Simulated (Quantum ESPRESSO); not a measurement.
# Angle-resolved view of monolayer TiSeS, part 2 of 8

Aim: the bands that angle-resolved photoemission would see on monolayer TiSeS, and the vacuum level.

Quantum ESPRESSO 7.5; DFT, PBEsol, plane waves, ultrasoft GBRV pseudopotentials, scalar-relativistic.

So far. Step 2 (The crystal that the slab is cut from): The run ends at a pressure of -2.86 GPa, with forces up to 0.17 eV/Å.

## (3) Relaxation

The cut or typed positions aren't at rest, and spectra shift with geometry, so the relaxation comes first. A dipole correction cancels the field between unlike faces. A dispersion term is on.

The cell differs from the one that the last finished run ended in (c 6.182 → 17.920 Å).

Contents of relax.in:

```
&control
  calculation = 'vc-relax'
  prefix = 'pes'
  outdir = './tmp'
  pseudo_dir = './pp'
  tprnfor = .true.
  nstep = 45
  forc_conv_thr = 0.00117
  tefield = .true.
  dipfield = .true.
/
&system
  ibrav = 0
  nat = 3
  ntyp = 3
  ecutwfc = 40.0
  ecutrho = 200.0
  occupations = 'smearing'
  nbnd = 20
  smearing = 'fd'
  degauss = 0.00367
  vdw_corr = 'dft-d3'
  dftd3_version = 4
  edir = 3
  emaxpos = 0.98
  eopreg = 0.04
  eamp = 0.0
/
&electrons
  conv_thr = 1.8e-08
  mixing_beta = 0.3
  electron_maxstep = 120
  mixing_mode = 'local-TF'
/
&ions
/
&cell
  cell_dofree = '2Dxy'
/
ATOMIC_SPECIES
Se 78.9710 se_pbesol_v1.uspp.F.UPF
Ti 47.8670 ti_pbesol_v1.4.uspp.F.UPF
S 32.0600 s_pbesol_v1.4.uspp.F.UPF
CELL_PARAMETERS angstrom
 3.488267980 0.000000000 0.000000000
 -1.744133990 3.020928686 0.000000000
 0.000000000 0.000000000 17.920309113
ATOMIC_POSITIONS crystal
Se 0.666666667 0.333333333 0.581480434
Ti 0.333333333 0.666666667 0.492743543
S 0.000000000 0.000000000 0.418519566
K_POINTS automatic
12 12 1 0 0 0
```

Launch:

```sh
> OMP_NUM_THREADS=1 mpirun -n 4 pw.x -nk 4 -in relax.in > relax.out
```

Log:

```text
[banner, memory and clock lines left out]
Program PWSCF v.7.5 starts

          URL

     Presently no symmetry can be used with electric field

     G-vector sticks info

     bravais-lattice index     =            0
     lattice parameter (alat)  =       6.5919  a.u.
     unit-cell volume          =    1274.3608 (a.u.)^3
     number of atoms/cell      =            3
     number of atomic types    =            3
     number of electrons       =        24.00
     number of Kohn-Sham states=           20
     kinetic-energy cutoff     =      40.0000  Ry
     charge density cutoff     =     200.0000  Ry
     scf convergence threshold =      1.8E-08
     mixing beta               =       0.3000
     number of iterations used =            8  local-TF  mixing
     energy convergence thresh.=      1.0E-04
     force convergence thresh. =      1.2E-03
     press convergence thresh. =      5.0E-01
     Exchange-correlation= SLA  PW   PSX  PSC
                           (   1   4  10   8   0   0   0)
     nstep                     =           45

     celldm(1)=   6.591871  celldm(2)=   0.000000  celldm(3)=   0.000000
     celldm(4)=   0.000000  celldm(5)=   0.000000  celldm(6)=   0.000000

     crystal axes: (cart. coord. in units of alat)
               a(1) = (   1.000000   0.000000   0.000000 )
               a(2) = (  -0.500000   0.866025   0.000000 )
               a(3) = (   0.000000   0.000000   5.137309 )

     reciprocal axes: (cart. coord. in units 2 pi/alat)
               b(1) = (  1.000000  0.577350 -0.000000 )
               b(2) = (  0.000000  1.154701  0.000000 )
               b(3) = (  0.000000 -0.000000  0.194654 )

     PseudoPot. # 1 for Se read from file:
     ./pp/se_pbesol_v1.uspp.F.UPF
     Pseudo is Ultrasoft + core correction, Zval =  6.0
     Generated by new atomic code, or converted to UPF format
     Using radial grid of  877 points,  6 beta functions with:
                l(1) =   0
                l(2) =   0
                l(3) =   1
                l(4) =   1
                l(5) =   2
                l(6) =   2
     Q(r) pseudized with  8 coefficients,  rinner =    1.300   1.300   1.300
                                                       1.300   1.300

     PseudoPot. # 2 for Ti read from file:
     ./pp/ti_pbesol_v1.4.uspp.F.UPF
     Pseudo is Ultrasoft + core correction, Zval = 12.0
     Generated by new atomic code, or converted to UPF format
     Using radial grid of  851 points,  6 beta functions with:
                l(1) =   0
                l(2) =   0
                l(3) =   1
                l(4) =   1
                l(5) =   2
                l(6) =   2
     Q(r) pseudized with  6 coefficients,  rinner =    1.000   1.000   1.000
                                                       1.000   1.000

     PseudoPot. # 3 for S  read from file:
     ./pp/s_pbesol_v1.4.uspp.F.UPF
     Pseudo is Ultrasoft + core correction, Zval =  6.0
     Generated by new atomic code, or converted to UPF format
     Using radial grid of  907 points,  6 beta functions with:
                l(1) =   0
                l(2) =   0
                l(3) =   1
                l(4) =   1
                l(5) =   2
                l(6) =   2
     Q(r) pseudized with  8 coefficients,  rinner =    1.300   1.300   1.300
                                                       1.300   1.300

     atomic species   valence    mass     pseudopotential
     Se                6.00    78.97100     Se( 1.00)
     Ti               12.00    47.86700     Ti( 1.00)
     S                 6.00    32.06000     S ( 1.00)

     No symmetry found

   Cartesian axes

     site n.     atom                  positions (alat units)
         1        Se     tau(   1) = (   0.5000000   0.2886751   2.9872444  )
         2        Ti     tau(   2) = (  -0.0000000   0.5773503   2.5313756  )
         3        S      tau(   3) = (   0.0000000   0.0000000   2.1500642  )

     DFT-D3 Dispersion Correction (3-body terms):
       Reference C6 values for interpolation:

         atom   Coordination number   C6
         S          0.000           268.01
         S          0.995           261.99
         S          1.990           251.62
         Ti         0.000          2723.84
         Ti         1.830           604.00
         Ti         3.868           643.18
         Se         0.000           427.35
         Se         0.990           427.57
         Se         1.981           421.05

       Values used:

         atom   Coordination number  R0_AB[au]  C6      C8
         Se         3.485            3.332    421.05  29958.36
         Ti         7.424            3.557    643.18  76289.64
         S          3.256            3.128    251.62  12327.25

         Molecular C6 ( Ry / a.u.^6 ) =      3786.46

     number of k points=    74  Fermi-Dirac smearing, width (Ry)=  0.0037
                       cart. coord. in units 2pi/alat
        k(    1) = (   0.0000000   0.0000000   0.0000000), wk =   0.0138889
        k(    2) = (   0.0000000   0.0962250   0.0000000), wk =   0.0277778
        k(    3) = (   0.0000000   0.1924501   0.0000000), wk =   0.0277778
        k(    4) = (   0.0000000   0.2886751   0.0000000), wk =   0.0277778
        k(    5) = (   0.0000000   0.3849002   0.0000000), wk =   0.0277778
        k(    6) = (   0.0000000   0.4811252   0.0000000), wk =   0.0277778
        k(    7) = (   0.0000000  -0.5773503   0.0000000), wk =   0.0138889
        k(    8) = (   0.0833333   0.0481125   0.0000000), wk =   0.0277778
        k(    9) = (   0.0833333   0.1443376   0.0000000), wk =   0.0277778
        k(   10) = (   0.0833333   0.2405626   0.0000000), wk =   0.0277778
        k(   11) = (   0.0833333   0.3367877   0.0000000), wk =   0.0277778
        k(   12) = (   0.0833333   0.4330127   0.0000000), wk =   0.0277778
        k(   13) = (   0.0833333   0.5292377   0.0000000), wk =   0.0277778
        k(   14) = (   0.0833333  -0.5292377   0.0000000), wk =   0.0277778
        k(   15) = (   0.0833333  -0.4330127   0.0000000), wk =   0.0277778
        k(   16) = (   0.0833333  -0.3367877   0.0000000), wk =   0.0277778
[...]
k(   67) = (   0.4166667   0.1443376   0.0000000), wk =   0.0277778
        k(   68) = (  -0.5000000  -0.2886751   0.0000000), wk =   0.0138889
        k(   69) = (  -0.5000000  -0.1924501   0.0000000), wk =   0.0277778
        k(   70) = (  -0.5000000  -0.0962250   0.0000000), wk =   0.0277778
        k(   71) = (  -0.5000000   0.0000000   0.0000000), wk =   0.0277778
[...]
S               -0.0000000034        0.0000000005        0.4190368129

     XML data file
     NEW-OLD atomic charge density approx. for the potential
     New effective cutoffs (rho, wfc):  202.16   40.49

[...]
per-process dynamical memory:    87.7 Mb

     Self-consistent Calculation

[...]
total energy              =    -186.77940686 Ry
     estimated scf accuracy    <       0.00000008 Ry

     iteration #  9     ecut=    40.00 Ry     beta= 0.30
     Davidson diagonalization with overlap
     ethr =  3.51E-10,  avg # of iterations =  2.0

     negative rho (up, down):  3.701E-03 0.000E+00

     Adding external electric field

     Computed dipole along edir(3) :
        Dipole                0.0014 Ry au,          0.0035 Debye
        Dipole field          0.0000 Ry au,

        Potential amp.       -0.0009 Ry
        Total length         32.5099 bohr

     total energy              =    -186.77940684 Ry
     estimated scf accuracy    <       0.00000004 Ry

     iteration # 10     ecut=    40.00 Ry     beta= 0.30
     Davidson diagonalization with overlap
     ethr =  1.69E-10,  avg # of iterations =  2.8

     negative rho (up, down):  3.708E-03 0.000E+00

     Adding external electric field

     Computed dipole along edir(3) :
        Dipole                0.0012 Ry au,          0.0030 Debye
        Dipole field          0.0000 Ry au,

        Potential amp.       -0.0008 Ry
        Total length         32.5099 bohr

     total energy              =    -186.77940685 Ry
     estimated scf accuracy    <          6.3E-09 Ry

     iteration # 11     ecut=    40.00 Ry     beta= 0.30
     Davidson diagonalization with overlap
     ethr =  2.61E-11,  avg # of iterations =  4.3

     negative rho (up, down):  3.711E-03 0.000E+00

     Adding external electric field

     Computed dipole along edir(3) :
        Dipole                0.0011 Ry au,          0.0029 Debye
        Dipole field          0.0000 Ry au,

        Potential amp.       -0.0007 Ry
        Total length         32.5099 bohr

     total energy              =    -186.77940685 Ry
     estimated scf accuracy    <          1.5E-09 Ry

     iteration # 12     ecut=    40.00 Ry     beta= 0.30
     Davidson diagonalization with overlap
     ethr =  6.40E-12,  avg # of iterations =  1.9

     negative rho (up, down):  3.712E-03 0.000E+00

     Adding external electric field

     Computed dipole along edir(3) :
        Dipole                0.0011 Ry au,          0.0029 Debye
        Dipole field          0.0000 Ry au,

        Potential amp.       -0.0007 Ry
        Total length         32.5099 bohr

     total energy              =    -186.77940685 Ry
     estimated scf accuracy    <          9.6E-10 Ry

     iteration # 13     ecut=    40.00 Ry     beta= 0.30
     Davidson diagonalization with overlap
     ethr =  4.01E-12,  avg # of iterations =  2.0

     negative rho (up, down):  3.717E-03 0.000E+00

     Adding external electric field

     Computed dipole along edir(3) :
        Dipole                0.0012 Ry au,          0.0030 Debye
        Dipole field          0.0000 Ry au,

        Potential amp.       -0.0008 Ry
        Total length         32.5099 bohr

     End of self-consistent calculation

[...]
k =-0.0000-0.5810 0.0000 (  5410 PWs)   bands (ev):

[...]
2.4187   5.4626   5.6424   
[... cut ...]
   344.1 secs

     total energy              =    -186.78248515 Ry
     estimated scf accuracy    <          5.3E-09 Ry

     iteration #  8     ecut=    40.00 Ry     beta= 0.30
     Davidson diagonalization with overlap
     ethr =  2.21E-11,  avg # of iterations =  2.1

     negative rho (up, down):  3.546E-03 0.000E+00

     Adding external electric field

     Computed dipole along edir(3) :
        Dipole                0.0106 Ry au,          0.0271 Debye
        Dipole field          0.0001 Ry au,

        Potential amp.       -0.0073 Ry
        Total length         32.5099 bohr

     total energy              =    -186.78248515 Ry
     estimated scf accuracy    <          2.5E-09 Ry

     iteration #  9     ecut=    40.00 Ry     beta= 0.30
     Davidson diagonalization with overlap
     ethr =  1.06E-11,  avg # of iterations =  1.6

     negative rho (up, down):  3.541E-03 0.000E+00

     Adding external electric field

     Computed dipole along edir(3) :
        Dipole                0.0106 Ry au,          0.0270 Debye
        Dipole field          0.0001 Ry au,

        Potential amp.       -0.0073 Ry
        Total length         32.5099 bohr

     total energy              =    -186.78248515 Ry
     estimated scf accuracy    <          7.9E-10 Ry

     iteration # 10     ecut=    40.00 Ry     beta= 0.30
     Davidson diagonalization with overlap
     ethr =  3.27E-12,  avg # of iterations =  2.4

     negative rho (up, down):  3.538E-03 0.000E+00

     Adding external electric field

     Computed dipole along edir(3) :
        Dipole                0.0107 Ry au,          0.0272 Debye
        Dipole field          0.0001 Ry au,

        Potential amp.       -0.0074 Ry
        Total length         32.5099 bohr

     End of self-consistent calculation

[...]
k =-0.0000-0.5991 0.0000 (  5410 PWs)   bands (ev):

[...]
k = 0.3459-0.3994 0.0000 (  5445 PWs)   bands (ev):

[...]
k = 0.3459-0.2996 0.0000 (  5435 PWs)   bands (ev):

[...]
k = 0.3459-0.1997 0.0000 (  5434 PWs)   bands (ev):

[...]
k = 0.3459-0.0999 0.0000 (  5435 PWs)   bands (ev):

[...]
k = 0.4324 0.2496 0.0000 (  5430 PWs)   bands (ev):

[...]
k = 0.4324 0.3495 0.0000 (  5438 PWs)   bands (ev):

[...]
k = 0.4324 0.4493 0.0000 (  5426 PWs)   bands (ev):

[...]
k = 0.4324 0.5492 0.0000 (  5414 PWs)   bands (ev):

[...]
k = 0.4324 0.6491 0.0000 (  5414 PWs)   bands (ev):

[...]
k = 0.4324 0.7489 0.0000 (  5426 PWs)   bands (ev):

[...]
k = 0.4324-0.3495 0.0000 (  5438 PWs)   bands (ev):

[...]
k = 0.4324-0.2496 0.0000 (  5430 PWs)   bands (ev):

[...]
k = 0.4324-0.1498 0.0000 (  5435 PWs)   bands (ev):

[...]
3.0481   5.5075   6.2198   6.3518

          k = 0.4324-0.0499 0.0000 (  5455 PWs)   bands (ev):

[...]
3.0116   5.8791   6.0625   6.8237

          k = 0.4324 0.0499 0.0000 (  5455 PWs)   bands (ev):

[...]
3.0116   5.8791   6.0625   6.8237

          k = 0.4324 0.1498 0.0000 (  5435 PWs)   bands (ev):

[...]
3.0481   5.5075   6.2198   6.3518

          k =-0.5189-0.2996 0.0000 (  5410 PWs)   bands (ev):

   -57.9766 -34.4610 -34.3395 -34.3181 -13.1564 -12.9249  -6.3479  -5.2354
    -3.8426  -3.4977  -2.8908  -1.7906  -0.8877   0.8833   1.2940   2.9493
     3.2362   5.1089   5.3703   6.6696

          k =-0.5189-0.1997 0.0000 (  5438 PWs)   bands (ev):

   -57.9766 -34.4551 -34.3455 -34.3181 -13.1508 -12.9396  -6.1943  -5.2014
    -3.8427  -3.5924  -2.8628  -2.3261  -0.5141   0.8856   1.2336   2.6491
     3.2010   5.4041   5.7285   7.0292

          k =-0.5189-0.0999 0.0000 (  5445 PWs)   bands (ev):

   -57.9766 -34.4406 -34.3602 -34.3181 -13.1369 -12.9712  -5.7921  -5.1409
    -3.9209  -3.7372  -3.1160  -2.7953  -0.0373   0.8104   1.1373   2.2024
     3.1438   5.8820   6.4812   6.9930

          k =-0.5189-0.0000 0.0000 (  5443 PWs)   bands (ev):

   -57.9766 -34.4309 -34.3700 -34.3181 -13.1278 -12.9892  -5.4559  -5.1622
    -4.0844  -3.7635  -3.4332  -2.7862   0.2463   0.6490   1.1162   2.0259
     3.1132   6.2422   6.5270   7.1093

          k =-0.5189 0.0999 0.0000 (  5445 PWs)   bands (ev):
[key lines of the parts left out:]
the Fermi energy is    -1.1739 ev
convergence has been achieved in  11 iterations
```

The job ended after 7.5 min (4 MPI ranks of Intel Xeon Platinum 8488C (Sapphire Rapids), shared host).

The steps of the relaxation:

| step | energy less that of the first step (eV) | largest force (eV/Å) | volume (Å³) |
| --- | --- | --- | --- |
| 1 | 0.0000 | 0.2647 | 188.84 |
| 2 | -0.0133 | 0.1371 | 187.71 |
| 3 | -0.0246 | 0.0386 | 186.48 |
| 4 | -0.0370 | 0.1155 | 184.63 |
| 5 | -0.0484 | 0.2733 | 181.88 |
| 6 | -0.0547 | 0.3470 | 179.24 |
| 7 | -0.0595 | 0.3030 | 177.46 |
| 8 | -0.0648 | 0.1463 | 175.72 |
| 9 | -0.0664 | 0.0534 | 175.36 |
| 10 | -0.0666 | 0.0246 | 175.65 |
| 11 | -0.0664 | 0.0267 | 175.65 |

| cell as run | before | after | change |
| --- | --- | --- | --- |
| a (Å) | 3.488 | 3.364 | -3.6 % |
| b (Å) | 3.488 | 3.364 | -3.6 % |

The atoms that moved most (Å, along periodic axes as changes of fractional coordinates times the final cell, across vacuum about the mean position):

| atom | dx | dy | dz | length |
| --- | --- | --- | --- | --- |
| Se1 | 0.000 | 0.000 | 0.043 | 0.043 |
| S3 | 0.000 | 0.000 | -0.039 | 0.039 |

The relaxed structure:

```cif
data_structure
_symmetry_space_group_name_H-M 'P 1'
_symmetry_Int_Tables_number 1
_cell_length_a 3.3642
_cell_length_b 3.3642
_cell_length_c 17.9203
_cell_angle_alpha 90.000
_cell_angle_beta 90.000
_cell_angle_gamma 120.000
_cell_volume 175.65
loop_
_atom_site_label
_atom_site_type_symbol
_atom_site_fract_x
_atom_site_fract_y
_atom_site_fract_z
_atom_site_occupancy
Se1 Se 0.66667 0.33333 0.58389 1
Ti2 Ti 0.33333 0.66667 0.49252 1
S3 S 0.00000 0.00000 0.41633 1
```

This step gave:

* free energy: -2541.3051 eV
* Fermi energy: -0.8385 eV
* pressure: 0.012 GPa

The relaxation ends with a largest force of 0.027 eV/Å.

[end of part 2 of 8]

[Logs are printed without paths, hosts, clocks, repeated set-up lines and the standing remarks that a program may print on its own settings, such as how far it seeks lower states.]

[Hosts, paths, dates, database ids (printed as entryN), source tags and the programs' standing remarks are cut or masked in the printed files.]

[Maps of the electrostatic potential energy from the unnamed code leave out the sawtooth potential of an applied field or a dipole correction, so their vacuum need not be flat; work functions include it.]
